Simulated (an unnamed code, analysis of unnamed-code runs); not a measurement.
## TlF3 (Pnma), nudged elastic band: V_F hop (2.6 Å) (q = +1)

How high is the barrier when F changes place in TlF3 (Pnma)? The case: V_F hop (2.6 Å), charge +1, in a cell of 64 host atoms with 1 F taken out.

Method: plane-wave PAW DFT, PBEsol; nudged elastic band between two relaxed defect structures at fixed charge in a uniform background, in the unnamed code.

## Step 1: Set-up

The cell holds 63 atoms: 16 Tl and 47 F. Cell: a = 10.414 Å, b = 10.414 Å, c = 10.414 Å, α = 111.4°, β = 94.4°, γ = 124.0°. It derives from TlF3 (space group Pnma). Nearest the centre at fractional (0.249, 0.249, 0.501): F21 at 1.32 Å, Tl1 at 1.93 Å, Tl13 at 1.94 Å, F35 at 2.52 Å, F47 at 2.53 Å, F60 at 2.61 Å, F17 at 2.64 Å, F53 at 3.29 Å. The cell carries charge +1.

The cell's shortest repeat is 9.8 Å.

## Step 2: Relaxation of the start point, charge +1

The ends come first: from an unrelaxed start the top is counted from too high an energy, and the barrier comes out too low. Small random displacements break the symmetry of the ideal sites, so that the defect can distort if it gains by it. The charge of +1 is set by the electron count, and a uniform background keeps the cell neutral.

qp1.start/input.yaml reads:

```yaml
crystal:
  lattice:
    - [-5.86865202, 7.07798335, 4.89000727]
    - [5.86865202, -7.07798335, 4.89000727]
    - [5.86865202, 7.07798335, -4.89000727]
  atoms:
    - { symbol: Tl, position: [0.35526517, 0.29462098, 0.68935581] }
    - { symbol: Tl, position: [0.35526517, 0.79462098, 0.18935581] }
    - { symbol: Tl, position: [0.85526517, 0.29462098, 0.18935581] }
    - { symbol: Tl, position: [0.85526517, 0.79462098, 0.68935581] }
    - { symbol: Tl, position: [0.35526517, 0.16590936, 0.06064419] }
    - { symbol: Tl, position: [0.35526517, 0.66590936, 0.56064419] }
    - { symbol: Tl, position: [0.85526517, 0.16590936, 0.56064419] }
    - { symbol: Tl, position: [0.85526517, 0.66590936, 0.06064419] }
    - { symbol: Tl, position: [0.14473483, 0.33409064, 0.93935581] }
    - { symbol: Tl, position: [0.14473483, 0.83409064, 0.43935581] }
    - { symbol: Tl, position: [0.64473483, 0.33409064, 0.43935581] }
    - { symbol: Tl, position: [0.64473483, 0.83409064, 0.93935581] }
    - { symbol: Tl, position: [0.14473483, 0.20537902, 0.31064419] }
    - { symbol: Tl, position: [0.14473483, 0.70537902, 0.81064419] }
    - { symbol: Tl, position: [0.64473483, 0.20537902, 0.81064419] }
    - { symbol: Tl, position: [0.64473483, 0.70537902, 0.31064419] }
    - { symbol: F, position: [0.38423689, 0.24905045, 0.29663213] }
    - { symbol: F, position: [0.38423689, 0.74905045, 0.79663213] }
    - { symbol: F, position: [0.88423689, 0.24905045, 0.79663213] }
    - { symbol: F, position: [0.88423689, 0.74905045, 0.29663213] }
    - { symbol: F, position: [0.20241832, 0.08760476, 0.45336787] }
    - { symbol: F, position: [0.20241832, 0.58760476, 0.95336787] }
    - { symbol: F, position: [0.70241832, 0.08760476, 0.95336787] }
    - { symbol: F, position: [0.70241832, 0.58760476, 0.45336787] }
    - { symbol: F, position: [0.11576311, 0.41239524, 0.36481356] }
    - { symbol: F, position: [0.11576311, 0.91239524, 0.86481356] }
    - { symbol: F, position: [0.61576311, 0.41239524, 0.86481356] }
    - { symbol: F, position: [0.61576311, 0.91239524, 0.36481356] }
    - { symbol: F, position: [0.29758168, 0.25094955, 0.88518644] }
    - { symbol: F, position: [0.29758168, 0.75094955, 0.38518644] }
    - { symbol: F, position: [0.79758168, 0.25094955, 0.38518644] }
    - { symbol: F, position: [0.79758168, 0.75094955, 0.88518644] }
    - { symbol: F, position: [0.44235664, 0.08598591, 0.89362926] }
    - { symbol: F, position: [0.44235664, 0.58598591, 0.39362926] }
    - { symbol: F, position: [0.94235664, 0.08598591, 0.39362926] }
    - { symbol: F, position: [0.94235664, 0.58598591, 0.89362926] }
    - { symbol: F, position: [0.44235664, 0.04872738, 0.35637074] }
    - { symbol: F, position: [0.44235664, 0.54872738, 0.85637074] }
    - { symbol: F, position: [0.94235664, 0.04872738, 0.85637074] }
    - { symbol: F, position: [0.94235664, 0.54872738, 0.35637074] }
    - { symbol: F, position: [0.05764336, 0.45127262, 0.64362926] }
    - { symbol: F, position: [0.05764336, 0.95127262, 0.14362926] }
    - { symbol: F, position: [0.55764336, 0.45127262, 0.14362926] }
    - { symbol: F, position: [0.55764336, 0.95127262, 0.64362926] }
    - { symbol: F, position: [0.05764336, 0.41401409, 0.10637074] }
    - { symbol: F, position: [0.05764336, 0.91401409, 0.60637074] }
    - { symbol: F, position: [0.55764336, 0.41401409, 0.60637074] }
    - { symbol: F, position: [0.55764336, 0.91401409, 0.10637074] }
    - { symbol: F, position: [0.20241832, 0.24905045, 0.11481356] }
    - { symbol: F, position: [0.20241832, 0.74905045, 0.61481356] }
    - { symbol: F, position: [0.70241832, 0.24905045, 0.61481356] }
    - { symbol: F, position: [0.70241832, 0.74905045, 0.11481356] }
    - { symbol: F, position: [0.38423689, 0.08760476, 0.63518644] }
    - { symbol: F, position: [0.38423689, 0.58760476, 0.13518644] }
    - { symbol: F, position: [0.88423689, 0.08760476, 0.13518644] }
    - { symbol: F, position: [0.88423689, 0.58760476, 0.63518644] }
    - { symbol: F, position: [0.29758168, 0.91239524, 0.04663213] }
    - { symbol: F, position: [0.79758168, 0.41239524, 0.04663213] }
    - { symbol: F, position: [0.79758168, 0.91239524, 0.54663213] }
    - { symbol: F, position: [0.11576311, 0.25094955, 0.70336787] }
    - { symbol: F, position: [0.11576311, 0.75094955, 0.20336787] }
    - { symbol: F, position: [0.61576311, 0.25094955, 0.20336787] }
    - { symbol: F, position: [0.61576311, 0.75094955, 0.70336787] }
total_charge: 1
basis:
  ecutwfc: 420
  xc_grid: 2
hamiltonian:
  xc: pbesol
kpoints:
  mp_grid: { grid: [1, 1, 1] }
scf:
  occupations: { method: fixed }
  max_iter: 80
output:
  forces: true
relax:
  f_tol: 0.015
  max_steps: 70
  random_displacement: { amplitude: 0.03, seed: 9108 }
```

Run with:

```
$ dft run input.yaml --threads 8 --pin off --max-ram 14131MiB --backend cpu --events-out ev --progress --plain --runs-dir out
```

Numbers of over 12 decimals in the logs are rounded to 6 here.

What it wrote:

```text
[... repeated set-up lines and file paths are left out, and long positions are rounded to six places ...]
The last accepted step is kept in <dir> (removed where the run ends without a failure and the disk answers)
Engine: dft, aarch64-unknown-linux-gnu
Pseudopotentials: kind: paw
Pseudopotential: Tl, paw, valence charge 13, recommended cutoff 420 eV (normal), Tl.paw
Pseudopotential: F, paw, valence charge 7, recommended cutoff 420 eV (normal), F.paw
Functional definition: PBEsol
  exchange = pbesol_x
  correlation = pbesol_c
Crystal: 63 atoms, lattice volume = 812.489 Å³
Basis set: ecut = 420 eV, 15917 PW (Γ), exchange–correlation on 144×144×144 points (8 copies of the dense FFT grid, shifted against one another)
Bands: 331, of which v1, the nominal top of the filled ones, is band 268 counted from 1 (267 counted from 0)
Symmetry: 1 space group operations
k-points: 1
Non-local potential: Tl, projectors of the file, l = 0: 2, l = 1: 2, l = 2: 2, l = 3: 1
Non-local potential: F, projectors of the file, l = 0: 2, l = 1: 2, l = 2: 1
PAW form: soft (Blöchl's): semilocal exchange-correlation on the pseudo side does not see the compensation charge
PAW frozen core: Tl, regenerated for the run's functional, and the local potential with it (the file was generated under x = pbe(κ = 0.804, μ = 0.219515), c = pbe(β = 0.066725))
PAW frozen core: F, regenerated for the run's functional, and the local potential with it (the file was generated under x = pbe(κ = 0.804, μ = 0.219515), c = pbe(β = 0.066725))
PAW one-centre angular grid: Tl, 590 points (default); XC on 64 Gauss nodes
PAW one-centre angular grid: F, 110 points (default); XC on 64 Gauss nodes
Initial density: superposition of atomic densities (neutral atoms scaled as one to the charged cell's electrons: chi_scale 0, normalization atom), corrected by the library's trained network
Initial wavefunctions: pseudopotential atomic-orbital guess
Functional: x = pbesol(κ = 0.804, μ = 0.123457), c = pbesol(β = 0.046)
SCF iter   1: F=—  HF=-218337.204369 eV  |F-HF|=—  |Δ(HF+E_count)|=         —  Δρ=1.32e-2  dr2=7.39e-1  ethr=1.77e-3  ⟨swp⟩=5.0  Hψ=958  notcnv=0  defer=61
preconditioner: auto → Resta (q_TF=auto, 2.546 Å⁻¹)  ε∞=4.4  [insulator: Δε(μ)=1.053 eV  Ē_g=16.399 eV  n_scr=214 (ndim 8)  ℏωp=30.2 eV  f_vac=0.071  ε∞_Penn≈4.4]
SCF iter   2: F=—  HF=-218337.007440 eV  |F-HF|=—  |Δ(HF+E_count)|=   1.97e-1  Δρ=3.25e-3  dr2=3.99e-2  ethr=1.38e-4  ⟨swp⟩=2.0  Hψ=628  notcnv=0  defer=61
SCF iter   3: F=—  HF=-218336.997587 eV  |F-HF|=—  |Δ(HF+E_count)|=   9.85e-3  Δρ=1.67e-3  dr2=1.34e-2  ethr=7.45e-6  ⟨swp⟩=2.0  Hψ=542  notcnv=0  defer=61
SCF iter   4: F=—  HF=-218336.995727 eV  |F-HF|=—  |Δ(HF+E_count)|=   1.86e-3  Δρ=7.04e-4  dr2=2.89e-3  ethr=2.49e-6  ⟨swp⟩=2.0  Hψ=542  notcnv=0  defer=61
SCF iter   5: F=—  HF=-218336.996968 eV  |F-HF|=—  |Δ(HF+E_count)|=   1.24e-3  Δρ=2.14e-4  dr2=4.03e-4  ethr=5.38e-7  ⟨swp⟩=2.0  Hψ=601  notcnv=0  defer=61
SCF iter   6: F=—  HF=-218336.997103 eV  |F-HF|=—  |Δ(HF+E_count)|=   1.34e-4  Δρ=9.78e-5  dr2=8.22e-5  ethr=7.51e-8  ⟨swp⟩=2.0  Hψ=542  notcnv=0  defer=61
SCF iter   7: F=—  HF=-218336.997140 eV  |F-HF|=—  |Δ(HF+E_count)|=   3.75e-5  Δρ=7.54e-5  dr2=3.58e-5  ethr=1.53e-8  ⟨swp⟩=2.0  Hψ=540  notcnv=0  defer=61
SCF iter   8: F=-218336.997147 eV  HF=-218336.997144 eV  |F-HF|=3.24e-6  |Δ(HF+E_count)|=   4.00e-6  Δρ=1.34e-5  dr2=2.27e-6  ethr=1.05e-9  ⟨swp⟩=2.0  Hψ=1139  notcnv=0
SCF 1 converged in 8 iterations: F = -218336.997147 eV  dr2 = 2.27e-6
  greatest PAW one-centre occupation: 0.978 electrons in one spin orbital (limit 2), on the Tl atom at site 12 (counted from 0), in its partial waves of l = 2
relax step   1: F+E_penalty+E_count = -218336.99714721 eV  Δ(F+E_penalty+E_count) = +0.000e0 eV  max|allowed force component| = 1.590e0 eV/Å  Δτ_max = 0.0000 Å  (8 SCF iters, dr2 threshold 5.63e-6 eV, accepted)
[... the SCF cycles and remarks between the steps are left out from here to the last step ...]
relax step   2: F+E_penalty+E_count = -218337.87606762 eV  Δ(F+E_penalty+E_count) = -8.789e-1 eV  max|allowed force component| = 7.372e-1 eV/Å  Δτ_max = 0.1957 Å  (7 SCF iters, dr2 threshold 1.00e-4 eV, accepted)
relax step   3: F+E_penalty+E_count = -218338.04175894 eV  Δ(F+E_penalty+E_count) = -1.657e-1 eV  max|allowed force component| = 3.284e-1 eV/Å  Δτ_max = 0.2000 Å  (6 SCF iters, dr2 threshold 3.40e-5 eV, accepted)
relax step   4: F+E_penalty+E_count = -218338.10059389 eV  Δ(F+E_penalty+E_count) = -5.883e-2 eV  max|allowed force component| = 9.109e-2 eV/Å  Δτ_max = 0.2000 Å  (6 SCF iters, dr2 threshold 2.14e-5 eV, accepted)
relax step   5: F+E_penalty+E_count = -218338.10998434 eV  Δ(F+E_penalty+E_count) = -9.390e-3 eV  max|allowed force component| = 1.243e-2 eV/Å  Δτ_max = 0.1300 Å  (8 SCF iters, dr2 threshold 6.39e-7 eV, accepted)
relax step   6: F+E_penalty+E_count = -218338.10998445 eV  Δ(F+E_penalty+E_count) = -1.131e-7 eV  max|allowed force component| = 1.242e-2 eV/Å  Δτ_max = 0.0000 Å  (2 SCF iters, accepted)
relax step   7: F+E_penalty+E_count = -218338.11036101 eV  Δ(F+E_penalty+E_count) = -3.766e-4 eV  max|allowed force component| = 2.217e-2 eV/Å  Δτ_max = 0.0314 Å  (7 SCF iters, accepted)
relax step   8: F+E_penalty+E_count = -218338.11049969 eV  Δ(F+E_penalty+E_count) = -1.387e-4 eV  max|allowed force component| = 1.047e-2 eV/Å  Δτ_max = 0.0215 Å  (6 SCF iters, dr2 threshold 4.91e-7 eV, accepted)
iter 1 solved again at ethr=4.31e-11 eV; its pass at ethr=3.10e-3 eV (dr2=2.31e-7 eV) is discarded
SCF iter   1: F=—  HF=-218338.110491 eV  |F-HF|=—  |Δ(HF+E_count)|=         —  Δρ=6.38e-6  dr2=2.31e-7  ethr=4.31e-11  ⟨swp⟩=1.0  Hψ=724  notcnv=0  defer=54
SCF iter   2: F=-218338.110500 eV  HF=-218338.110500 eV  |F-HF|=5.70e-9  |Δ(HF+E_count)|=   9.21e-6  Δρ=2.91e-6  dr2=6.42e-8  ethr=1.87e-11  ⟨swp⟩=2.0  Hψ=1010  notcnv=0
SCF 9 converged in 2 iterations: F = -218338.110500 eV  dr2 = 6.42e-8
relax step   9: F+E_penalty+E_count = -218338.11049978 eV  Δ(F+E_penalty+E_count) = -9.290e-8 eV  max|allowed force component| = 1.046e-2 eV/Å  Δτ_max = 0.0000 Å  (2 SCF iters, accepted)
SCF converged after 2 iterations
Free energy (F): -218338.110500 eV
Harris-Foulkes:  -218338.110500 eV  (|F-HF|=5.70e-9)
Internal energy: -218338.110500 eV  (E = F + TS)
E sigma→0 (E₀):  -218338.110500 eV
Fermi energy:    4.184505 eV
--- Per-component energies (eV) ---
  E_band       = -1380.954606
  E_kinetic    = 15117.780612
  E_local      = -39380.272607  (includes V_loc(G=0)·N_el)
  E_nonlocal   = 8623.336258
  E_hartree    = 14478.703609
  E_xc         = -7229.581510
  E_vxc        = -6892.716560  (∫ρ·V_xc dr)
  E_paw        = -169599.100975  (= ΣΔE_a)
  E_vpaw       = -7806.586375  (= ΣTr[D̂ρ^β])
  E_aug_tail   = 0.095346  (compensation charges beyond the density's cutoff)
  E_ewald      = -40351.678279
  E_core_change = 2.607045  (= ΣΔE_core)
  E_smearing   = -0.000000  (= −TS)
  E_closure    = 0.000000  (closes the sum)
  E_deformation_potential = 14.131644  (in the stress; not in F)
  Σ components = -218338.110500   (vs F -218338.110500, Δ=0.00e0)
--- Forces (eV/Å), atoms counted from 1 ---
  atom   1  Tl    -0.00846491    -0.00080797    -0.00111758
  atom   2  Tl     0.00374533     0.00394486     0.00175902
  [... 10 atoms left out ...]
  atom  13  Tl     0.00087494     0.00745087     0.00092102
  [... 3 atoms left out ...]
  atom  17  F     -0.00329503    -0.00216956     0.00091269
  [... 3 atoms left out ...]
  atom  21  F      0.00178424     0.00248849     0.00051597
  [... 3 atoms left out ...]
  atom  25  F      0.00896257    -0.00377012    -0.00173822
  [... 9 atoms left out ...]
  atom  35  F      0.00344871     0.00044422    -0.00208377
  [... 2 atoms left out ...]
  atom  38  F     -0.00285007     0.00059027    -0.00294552
  [... 8 atoms left out ...]
  atom  47  F      0.00132213     0.00092381     0.00004258
  [... 5 atoms left out ...]
  atom  53  F      0.00228867    -0.00022823     0.00080469
  [... 6 atoms left out ...]
  atom  60  F     -0.00019475    -0.00038346     0.00017964
  [... 3 atoms left out ...]
  max |Σ_I F_I| component: 7.86e-5 eV/Å
--- Relaxed structure (9 steps of the walk, 9 accepted, 0 SCFs on fresh bases) ---
  F+E_penalty+E_count = -218338.11049978 eV   max|allowed force component| = 1.046e-2 eV/Å
  atoms:
    - { symbol: Tl, position: [0.350622, 0.281298, 0.696638] }
    - { symbol: Tl, position: [0.360145, 0.798965, 0.189334] }
    [... 10 atoms left out ...]
    - { symbol: Tl, position: [0.129263, 0.178436, 0.294065] }
    [... 3 atoms left out ...]
    - { symbol: F, position: [0.378807, 0.247370, 0.294208] }
    [... 3 atoms left out ...]
    - { symbol: F, position: [0.203921, 0.106295, 0.455960] }
    [... 3 atoms left out ...]
    - { symbol: F, position: [0.160440, 0.409907, 0.428550] }
    [... 9 atoms left out ...]
    - { symbol: F, position: [0.934184, 0.076848, 0.390049] }
    [... 2 atoms left out ...]
    - { symbol: F, position: [0.435059, 0.542341, 0.841408] }
    [... 8 atoms left out ...]
    - { symbol: F, position: [0.535686, 0.409296, 0.598112] }
    [... 5 atoms left out ...]
    - { symbol: F, position: [0.382239, 0.079390, 0.623549] }
    [... 6 atoms left out ...]
    - { symbol: F, position: [0.118273, 0.253820, 0.705210] }
    [... 3 atoms left out ...]
```

Run time: 24 s. Hardware: 8 threads of Arm Neoverse V2, shared host; peak memory 1.1 GiB.

Relaxation path:

| step | energy less that of the first step (eV) | largest force component (eV/Å) |
| --- | --- | --- |
| 1 | 0.0000 | 1.5898 |
| 2 | -0.8789 | 0.7372 |
| 3 | -1.0446 | 0.3284 |
| 4 | -1.1034 | 0.0911 |
| 5 | -1.1128 | 0.0124 |
| 6 | -1.1128 | 0.0124 |
| 7 | -1.1132 | 0.0222 |
| 8 | -1.1134 | 0.0105 |
| 9 | -1.1134 | 0.0105 |

The atoms that moved most (Å, from the sites as typed, ahead of the random displacement, the mean shift of all atoms taken out):

| atom | dx | dy | dz | length |
| --- | --- | --- | --- | --- |
| F25 | 0.098 | 0.792 | -0.108 | 0.805 |
| Tl6 | 0.088 | -0.037 | 0.215 | 0.236 |
| F44 | -0.029 | -0.015 | 0.219 | 0.222 |
| Tl13 | -0.164 | -0.029 | -0.129 | 0.210 |
| F47 | 0.053 | -0.174 | -0.092 | 0.204 |
| F42 | -0.181 | -0.008 | 0.006 | 0.181 |
| F45 | 0.044 | 0.140 | -0.101 | 0.178 |
| Tl1 | -0.007 | 0.120 | -0.126 | 0.174 |

Neighbours of F21 at the end:

| atom | distance (Å) |
| --- | --- |
| Tl1 | 2.215 |
| Tl13 | 2.321 |
| Tl10 | 2.495 |
| F53 | 2.649 |
| F35 | 2.654 |
| F46 | 2.744 |
| F17 | 2.756 |
| F47 | 2.777 |

Numbers from this step:

```
free energy                                                                                       : -218338.1105 eV
largest move from the ideal geometry of this structure, a common shift of the far atoms taken out : 0.8183 Å
```

The relaxation gained 1.113 eV and ended with a largest force component of 0.010 eV/Å.

[end of part 1 of 5]

[Logs are printed without paths, hosts, clocks, repeated set-up lines and the standing remarks that a program may print on its own settings, such as how far it seeks lower states.]

[Hosts, paths, dates, database ids (printed as entryN), source tags and the programs' standing remarks are cut or masked in the printed files.]
